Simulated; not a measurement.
# CrFeCoNi: which magnetic order is lowest, part 2 of 2

Wanted: the moments of CrFeCoNi and the energy of each order that was tried.

Plane-wave spin-polarised DFT; first run at PBEsol; each input names its own settings.

So far. Step 2 (Run 1 (ferro ++++++++)): The run ends ferrimagnetic, with moments up to 1.79 μB; some typed moments turned over. Step 3 (Order 2, typed as antiferro +−−++−+−): The run ends ferrimagnetic, with moments up to 1.79 μB; some typed moments turned over.

**4. Start 3: antiferro q=(0,1/2,0) +−+−+−+−+−+−+−+−**

Level of this step: PBEsol; plane-wave spin-polarised DFT, collinear, default PAW files, self-consistent single point.

Wavevectors q are in fractions of the reciprocal vectors of the first cell as typed.

This order needs a doubled cell of 16 atoms.

input.yaml

```yaml
crystal:
  lattice:
    - [4.37047, 0.0, 0.0]
    - [0.0, 8.025132, 0.0]
    - [-0.032491, 0.0, 5.040126]
  atoms:
    - { symbol: Cr, position: [0.302737, 0.0, 0.373724], spin: 2.5 }
    - { symbol: Cr, position: [0.302737, 0.5, 0.373724], spin: -2.5 }
    - { symbol: Cr, position: [0.629626, 0.25, 0.876125], spin: 2.5 }
    - { symbol: Cr, position: [0.629626, 0.75, 0.876125], spin: -2.5 }
    - { symbol: Fe, position: [0.136183, 0.25, 0.618006], spin: 2.8 }
    - { symbol: Fe, position: [0.136183, 0.75, 0.618006], spin: -2.8 }
    - { symbol: Fe, position: [0.79351, 0.0, 0.623286], spin: 2.8 }
    - { symbol: Fe, position: [0.79351, 0.5, 0.623286], spin: -2.8 }
    - { symbol: Co, position: [0.63743, 0.25, 0.369153], spin: 2.0 }
    - { symbol: Co, position: [0.63743, 0.75, 0.369153], spin: -2.0 }
    - { symbol: Co, position: [0.130749, 0.25, 0.120053], spin: 2.0 }
    - { symbol: Co, position: [0.130749, 0.75, 0.120053], spin: -2.0 }
    - { symbol: Ni, position: [0.802215, 0.0, 0.125789], spin: 1.0 }
    - { symbol: Ni, position: [0.802215, 0.5, 0.125789], spin: -1.0 }
    - { symbol: Ni, position: [0.296887, 0.0, 0.87595], spin: 1.0 }
    - { symbol: Ni, position: [0.296887, 0.5, 0.87595], spin: -1.0 }
magnetization:
  spin_polarized: true
kpoints:
  mp_grid: { grid: [8, 5, 8] }
hamiltonian:
  xc: pbesol
scf:
  occupations: { method: fermi_dirac, width: 0.05 }
checkpoint:
  write: ground.run
  compress: false
  write_wavefunctions: false
  write_every: 100000
```

Launch:

```
$ dft run input.yaml --threads 4 --pin off --max-ram 8192MiB --backend cpu --events-out ev --progress --plain --runs-dir out
```

Numbers of over 12 decimals in the logs are rounded to 6 here.

The log of the run:

```text
Engine: dft, x86_64-unknown-linux-gnu
Pseudopotentials: kind: paw
Pseudopotential: Cr, paw, valence charge 14, recommended cutoff 420 eV (normal), Cr.paw
Pseudopotential: Fe, paw, valence charge 16, recommended cutoff 420 eV (normal), Fe.paw
Pseudopotential: Co, paw, valence charge 17, recommended cutoff 420 eV (normal), Co.paw
Pseudopotential: Ni, paw, valence charge 18, recommended cutoff 420 eV (normal), Ni.paw
Functional definition: PBEsol
  exchange = pbesol_x
  correlation = pbesol_c
Crystal: 16 atoms, lattice volume = 176.775 Å³
[...]
SCF iter  10: F=—  HF=-74783.407070 eV  |F-HF|=—  |Δ(HF+E_count)|=   2.51e-3  Δρ=1.21e-3 (↑1.21e-3 ↓1.21e-3)  dr2=9.31e-3  dr2_m=9.40e-5  M=0.000 μB ∫|m|=9.595 μB  β_m=0.81  ethr=2.74e-6  ⟨swp⟩=2.0  Hψ=37982  notcnv=0  defer=3434
SCF iter  11: F=—  HF=-74783.407515 eV  |F-HF|=—  |Δ(HF+E_count)|=   4.45e-4  Δρ=6.93e-4 (↑6.93e-4 ↓6.93e-4)  dr2=2.11e-3  dr2_m=6.00e-5  M=0.000 μB ∫|m|=9.591 μB  β_m=0.66  ethr=2.74e-6  ⟨swp⟩=2.0  Hψ=40691  notcnv=0  defer=3436
Error: SIGTERM received: cancelled by the caller after 11 completed SCF iterations
```

The job ended after 4.9 min (4 threads of Intel Xeon Platinum 8259CL at 2.50GHz (Skylake/Cascade Lake), shared host; peak memory 5.1 GiB).

Residual by cycle:

cycle, log10 residual and a bar from the least value:
```
        1        1.8 ##############################
        2        1.3 ###########################
        3        0.6 ######################
        4        0.3 ####################
        5       -0.2 #################
        6       -0.5 ###############
        7       -0.7 #############
        8       -1.1 ###########
        9       -2.1 ####
       10       -2.0 ####
       11       -2.7
```

The run was cut off at its time limit.

After 11 cycles the residual stands at 0.0021.

The program's message: “Error: SIGTERM received: cancelled by the caller after 11 completed SCF iterations”

**5. Run 4 (antiferro q=(1/2,0,0) +−−++−−+−++−−+−+)**

This order needs a doubled cell of 16 atoms.

input.yaml

```yaml
crystal:
  lattice:
    - [8.74094, 0.0, 0.0]
    - [0.0, 4.012566, 0.0]
    - [-0.032491, 0.0, 5.040126]
  atoms:
    - { symbol: Cr, position: [0.1513685, 0.0, 0.373724], spin: 2.5 }
    - { symbol: Cr, position: [0.6513685, 0.0, 0.373724], spin: -2.5 }
    - { symbol: Cr, position: [0.314813, 0.5, 0.876125], spin: -2.5 }
    - { symbol: Cr, position: [0.814813, 0.5, 0.876125], spin: 2.5 }
    - { symbol: Fe, position: [0.0680915, 0.5, 0.618006], spin: 2.8 }
    - { symbol: Fe, position: [0.5680915, 0.5, 0.618006], spin: -2.8 }
    - { symbol: Fe, position: [0.396755, 0.0, 0.623286], spin: -2.8 }
    - { symbol: Fe, position: [0.896755, 0.0, 0.623286], spin: 2.8 }
    - { symbol: Co, position: [0.318715, 0.5, 0.369153], spin: -2.0 }
    - { symbol: Co, position: [0.818715, 0.5, 0.369153], spin: 2.0 }
    - { symbol: Co, position: [0.0653745, 0.5, 0.120053], spin: 2.0 }
    - { symbol: Co, position: [0.5653745, 0.5, 0.120053], spin: -2.0 }
    - { symbol: Ni, position: [0.4011075, 0.0, 0.125789], spin: -1.0 }
    - { symbol: Ni, position: [0.9011075, 0.0, 0.125789], spin: 1.0 }
    - { symbol: Ni, position: [0.1484435, 0.0, 0.87595], spin: -1.0 }
    - { symbol: Ni, position: [0.6484435, 0.0, 0.87595], spin: 1.0 }
magnetization:
  spin_polarized: true
kpoints:
  mp_grid: { grid: [4, 10, 8] }
hamiltonian:
  xc: pbesol
scf:
  occupations: { method: fermi_dirac, width: 0.05 }
checkpoint:
  write: ground.run
  compress: false
  write_wavefunctions: false
  write_every: 100000
```

The log of the run:

```text
Engine: dft, x86_64-unknown-linux-gnu
Pseudopotentials: kind: paw
Pseudopotential: Cr, paw, valence charge 14, recommended cutoff 420 eV (normal), Cr.paw
Pseudopotential: Fe, paw, valence charge 16, recommended cutoff 420 eV (normal), Fe.paw
Pseudopotential: Co, paw, valence charge 17, recommended cutoff 420 eV (normal), Co.paw
Pseudopotential: Ni, paw, valence charge 18, recommended cutoff 420 eV (normal), Ni.paw
Functional definition: PBEsol
  exchange = pbesol_x
  correlation = pbesol_c
Crystal: 16 atoms, lattice volume = 176.775 Å³
[...]
SCF iter  16: F=—  HF=-74783.497792 eV  |F-HF|=—  |Δ(HF+E_count)|=   4.55e-5  Δρ=3.07e-4 (↑3.07e-4 ↓3.07e-4)  dr2=2.93e-4  dr2_m=4.16e-5  M=0.000 μB ∫|m|=11.245 μB  β_m=0.71  ethr=4.39e-8  ⟨swp⟩=2.0  Hψ=33362  notcnv=0  defer=2358
SCF iter  17: F=—  HF=-74783.497734 eV  |F-HF|=—  |Δ(HF+E_count)|=   5.80e-5  Δρ=1.10e-4 (↑1.10e-4 ↓1.10e-4)  dr2=3.98e-5  dr2_m=6.06e-6  M=0.000 μB ∫|m|=11.249 μB  β_m=0.65  ethr=4.39e-8  ⟨swp⟩=2.0  Hψ=32030  notcnv=0  defer=2358
Error: SIGTERM received: cancelled by the caller after 17 completed SCF iterations
```

The job ended after 4.8 min (4 threads; peak memory 4.1 GiB).

Residual by cycle:

cycle, log10 residual and a bar from the least value:
```
        1        1.8 ##############################
        2        1.4 ############################
        4        0.3 #######################
        5       -0.1 #####################
        7       -0.7 ##################
        8       -1.1 ################
       10       -1.8 #############
       11       -2.4 ##########
       13       -3.9 ##
       14       -3.5 ####
       16       -3.5 ####
       17       -4.4
```

The run was cut off at its time limit.

After 17 cycles the residual stands at 4.0e-5.

The program's message: “Error: SIGTERM received: cancelled by the caller after 17 completed SCF iterations”

**6. Energies of the orders**

Lowest of the starts tried; no proof of the ground state; magnetic atoms are those with over 0.25 μB in the lowest state with moments; «order kept» is no where a typed moment turned over or fell under 0.15 μB. Ranking, by row:

| typed order | final state | order kept | energy over the lowest (meV an atom) | energy (meV a magnetic atom) | largest moment (μB) | net moment (μB a cell) | atoms |
| --- | --- | --- | --- | --- | --- | --- | --- |
| antiferro +--++-+- | ferrimagnetic | no | 0 | 0 | 1.794 | -2.449 | 8 |
| ferro ++++++++ | ferrimagnetic | no | 0 | 0 | 1.794 | 2.449 | 8 |

**7. Results**

```yaml
lowest_state_found: ferrimagnetic (typed antiferro +−−++−+−)
largest_site_moment_in_that_state: 1.79 μB
net_moment_a_cell_in_that_state: -2.45 μB
```

What this shows: Of the runs that finished, the ferrimagnetic state from the start «antiferro +−−++−+−» lies lowest, with moments up to 1.79 μB. Not in the ranking, since the run did not finish: «antiferro q=(0,1/2,0) +−+−+−+−+−+−+−+−» and «antiferro q=(1/2,0,0) +−−++−−+−++−−+−+».

To bear in mind: Only free energies at a smearing of 0.05 eV are compared; with states at the Fermi level the differences shift at zero width. Only 1 distinct end states were reached, which is no proof of the ground state: further patterns and wavevectors are not in the ranking. The cell is a computed entry of a database, at its computed volume; whether it is the phase that this substance takes at low temperature was not checked, so the results belong to this structure alone.

[Logs and program files are shortened in this print: banners, set-up blocks, solver, clock and traceback lines can be left out without a mark of their own.]

[Logs are printed without paths, hosts, clocks, repeated set-up lines and the standing remarks that a program may print on its own settings, such as how far it seeks lower states.]

[Hosts, paths, dates, database ids (printed as entryN), source tags and the programs' standing remarks are cut or masked in the printed files.]

[Where a cell is said to come from a database of computed structures, the database is the Materials Project.]
